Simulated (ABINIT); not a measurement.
# Beyond one shot: KI (Cmcm), part 3 of 3

Wanted: G0W0 and self-consistent gaps of KI (Cmcm), with the cost of the cycles.

ABINIT 10.8.3; LDA and many-body steps on it, plane waves. Known limits of the many-body steps: not at the basis limit; no spin-orbit coupling; coarse k mesh.

So far. Step 10 (evGW, cycle 1): Against G0W0 in ABINIT (3×3×1 mesh, 138 bands, screening to 106.1 eV, Godby-Needs plasmon pole), the gap moves by +0.736 eV. Step 13 (evGW, cycle 2): Against the cycle before, the gap moves by +0.036 eV.

## 15. Screening, 3×3×1 mesh, 138 bands, screening to 106.1 eV

This step: RPA screening on LDA from quasiparticle energies, plane waves, norm-conserving pseudopotentials.

File run.abi:

```
acell 3*1.0 Angstrom
rprim 
  2.512660000000 -4.255227000000 0.000000000000
  2.512660000000 4.255227000000 0.000000000000
  0.000000000000 0.000000000000 8.676589000000
ntypat 2
znucl 19 53
natom 4
typat 1 1 2 2
xred 
  0.500000000000 0.500000000000 0.500000000000
  0.500000000000 0.500000000000 0.000000000000
  0.840230000000 0.159770000000 0.250000000000
  0.159770000000 0.840230000000 0.750000000000
pp_dirpath "pseudos"
pseudos "K.upf, I.upf"
ecut 32
ngkpt 3 3 1
nshiftk 1
shiftk 0 0 0
kptopt 1
chksymbreak 0
istwfk *1
occopt 1
irdwfk 1
optdriver 3
nband 138
ecuteps 3.9
inclvkb 2
awtr 1
symchi 1
irdqps 1
gwcalctyp 10
nqptdm 3
qptdm 
  0.3333333333 0.0000000000 0.0000000000
  0.3333333333 0.3333333333 0.0000000000
  -0.3333333333 0.3333333333 0.0000000000
indata_prefix "in"
outdata_prefix "out"
tmpdata_prefix "tmp"
```

File mrgscr.stdin:

```
2
merged
q0_SCR
out_SCR
1
```

The run is started by

```
$ OMP_NUM_THREADS=1 mpirun -n 8 abinit run.abi > log; mrgscr < mrgscr.stdin
```

Numbers of over 12 decimals in the logs are rounded to 6 here.

The program printed:

```text
.Version 10.8.3 of ABINIT. v10.8.2 released Aug 2026.

 Symmetries : space group Cm c m (# 63); Bravais oC (1-face-center ortho.)
[... echo of the input left out ...]
== DATASET  1 ==================================================================
-   mpi_nproc: 8, omp_nthreads: 1 (-1 if OMP is not activated)

--- !DatasetInfo
iteration_state: {dtset: 1, }
dimensions: {natom: 4, nkpt: 4, mband: 138, nsppol: 1, nspinor: 1, nspden: 1, mpw: 10852, }
cutoff_energies: {ecut:  32.0, pawecutdg:  -1.0, }
[...]
q-point number  1        q = ( 0.333333, 0.000000, 0.000000) [r.l.u.]
--------------------------------------------------------------------------------
[... chi0 elements left out ...]
  Average fulfillment of the sum rule on Im[epsilon] for q-point    2 :     85.07  [%]

--------------------------------------------------------------------------------
  q-point number  2        q = ( 0.333333, 0.333333, 0.000000) [r.l.u.]
--------------------------------------------------------------------------------
[... chi0 elements left out ...]
  Average fulfillment of the sum rule on Im[epsilon] for q-point    3 :     81.50  [%]

 [... 1 further q-points ...]
```

Wall time 16 s (8 MPI ranks of Arm Neoverse N1, shared host); peak memory 1.6 GiB.

This step gave:

```yaml
plasma_frequency: 15.42 eV
plane_waves_in_the_screening_matrix: 461
```

This screening reads the quasiparticle levels of the cycle before.

## 16. evGW, cycle 3

This step: evGW on LDA, plane waves, norm-conserving pseudopotentials.

Changes to run.abi since step 15:

```diff
@@ -25,12 +25,10 @@
 irdwfk 1
-optdriver 3
+optdriver 4
 nband 138
-ecuteps 3.9
-inclvkb 2
-awtr 1
-symchi 1
-irdqps 1
 gwcalctyp 10
-nqptdm 3
-qptdm 
+ecutsigx 32
+symsigma 1
+nkptgw 4
+kptgw 
+  0.0000000000 0.0000000000 0.0000000000
   0.3333333333 0.0000000000 0.0000000000
@@ -38,2 +36,11 @@
   -0.3333333333 0.3333333333 0.0000000000
+bdgw 
+  11 20
+  11 20
+  11 20
+  11 20
+ecuteps 3.9
+irdscr 1
+ppmodel 1
+irdqps 1
 indata_prefix "in"
```

The run is started by

```
$ OMP_NUM_THREADS=1 mpirun -n 8 abinit run.abi > log
```

The program printed:

```text
.Version 10.8.3 of ABINIT. v10.8.2 released Aug 2026.

 Symmetries : space group Cm c m (# 63); Bravais oC (1-face-center ortho.)
[... echo of the input left out ...]
== DATASET  1 ==================================================================
-   mpi_nproc: 8, omp_nthreads: 1 (-1 if OMP is not activated)

--- !DatasetInfo
iteration_state: {dtset: 1, }
dimensions: {natom: 4, nkpt: 4, mband: 138, nsppol: 1, nspinor: 1, nspden: 1, mpw: 10852, }
cutoff_energies: {ecut:  32.0, pawecutdg:  -1.0, }
[...]
.  kptgw no:  2; Maximum DeltaE = (   0.001   0.000) for band index:  9
.  kptgw no:  3; Maximum DeltaE = (   0.001  -0.000) for band index:  9
.  kptgw no:  4; Maximum DeltaE = (   0.001   0.000) for band index: 10

== END DATASET(S) ==============================================================
================================================================================

 -outvars: echo values of variables after computation  --------
           etotal      0.0000000000E+00
            nband         138
             nkpt           4
          spgroup          63
 [... the other variables as echoed above ...]

 Calculation completed.
```

Run time: 92 s. Hardware: 8 MPI ranks; peak memory 2.5 GiB.

Numbers from this step:

* quasiparticle gap on the mesh: 6.331 eV
* gap of the density functional on the mesh: 3.387 eV
* k of the valence top: 0, 0, 0
* k of the conduction bottom: 0, 0, 0
* least direct quasiparticle gap on the computed points: 6.331 eV

Against the cycle before, the gap moves by +0.002 eV.

## 17. Side by side

Times are wall times on 8 MPI ranks of Arm Neoverse N1, shared host, good to a factor of about two. A run's time includes the screening step that it read.

```csv
run,mesh,bands,screening cutoff (eV),DFT gap (eV),gap on the mesh (eV),direct (eV),ε∞ used,time
G0W0,3×3×1,138,106.1,3.387,5.557,5.557,2.92,41 s
"evGW0, cycle 1",3×3×1,138,106.1,3.387,6.022,6.022,2.92,2 min
"evGW0, cycle 2",3×3×1,138,106.1,3.387,5.849,5.849,2.92,2 min
"evGW0, cycle 3",3×3×1,138,106.1,3.387,5.858,5.858,2.92,2 min
"evGW, cycle 1",3×3×1,138,106.1,3.387,6.293,6.293,2.42,2.1 min
"evGW, cycle 2",3×3×1,138,106.1,3.387,6.329,6.329,2.36,2.1 min
"evGW, cycle 3",3×3×1,138,106.1,3.387,6.331,6.331,2.36,2.1 min
```

## 18. Summary of results

```
G0W0           : 5.557 eV
evGW0, cycle 1 : 6.022 eV
evGW0, cycle 2 : 5.849 eV
evGW0, cycle 3 : 5.858 eV
evGW, cycle 1  : 6.293 eV
evGW, cycle 2  : 6.329 eV
evGW, cycle 3  : 6.331 eV
known limits   : not at the basis limit; no spin-orbit coupling; coarse k mesh
```

**Reading.** Only the bands that the input lists are updated; the others, empty or deep, keep the functional's energies or take a rigid shift. The evGW loop starts from the last levels of evGW0, so its cycles and time come on top of those. evGW0 ends at 5.86 eV, +0.30 eV from G0W0, after 3 cycles that took 4.6 min beside the first screening; the last moved the gap by 0.009 eV. evGW ends at 6.33 eV, +0.77 eV from G0W0, after 3 cycles that took 6.3 min beside the first screening; the last moved the gap by 0.002 eV. The first cycle of evGW0 takes the full correction, without the factor Z, so it overshoots the one-shot value. Bands and cutoff are finite, so the gap is not at the basis limit. The miss can reach some tenths of an eV and take either sign; the mesh is an error of its own. The 3×3×1 mesh is coarse for this cell, which bears on the long-range parts of exchange and screening. In the updated screening the q = 0 part is built from Kohn-Sham bands under a rigid shift, the other q from the quasiparticle levels. The many-body steps are scalar-relativistic: spin-orbit coupling is not in them.

[Paths, hosts, dates, memory and timing lines, banners, echoed tables and standing remarks are left out of the program output.]

[Logs are printed without paths, hosts, clocks, repeated set-up lines and the standing remarks that a program may print on its own settings, such as how far it seeks lower states.]

[Runs of the session that timed out or met a known fault of the program may be left out.]

[Hosts, paths, dates, database ids (printed as entryN), source tags and the programs' standing remarks are cut or masked in the printed files.]

[G0W0 gaps are taken among the corrected bands and points alone; a level outside them can change the order at an edge.]

[Where the unnamed code stands beside ABINIT at settings called matched, ABINIT's density can come from a denser mesh and the files from another edition; pairs whose starting gaps differed by over 0.03 eV were left out, so agreement reads better than it is.]
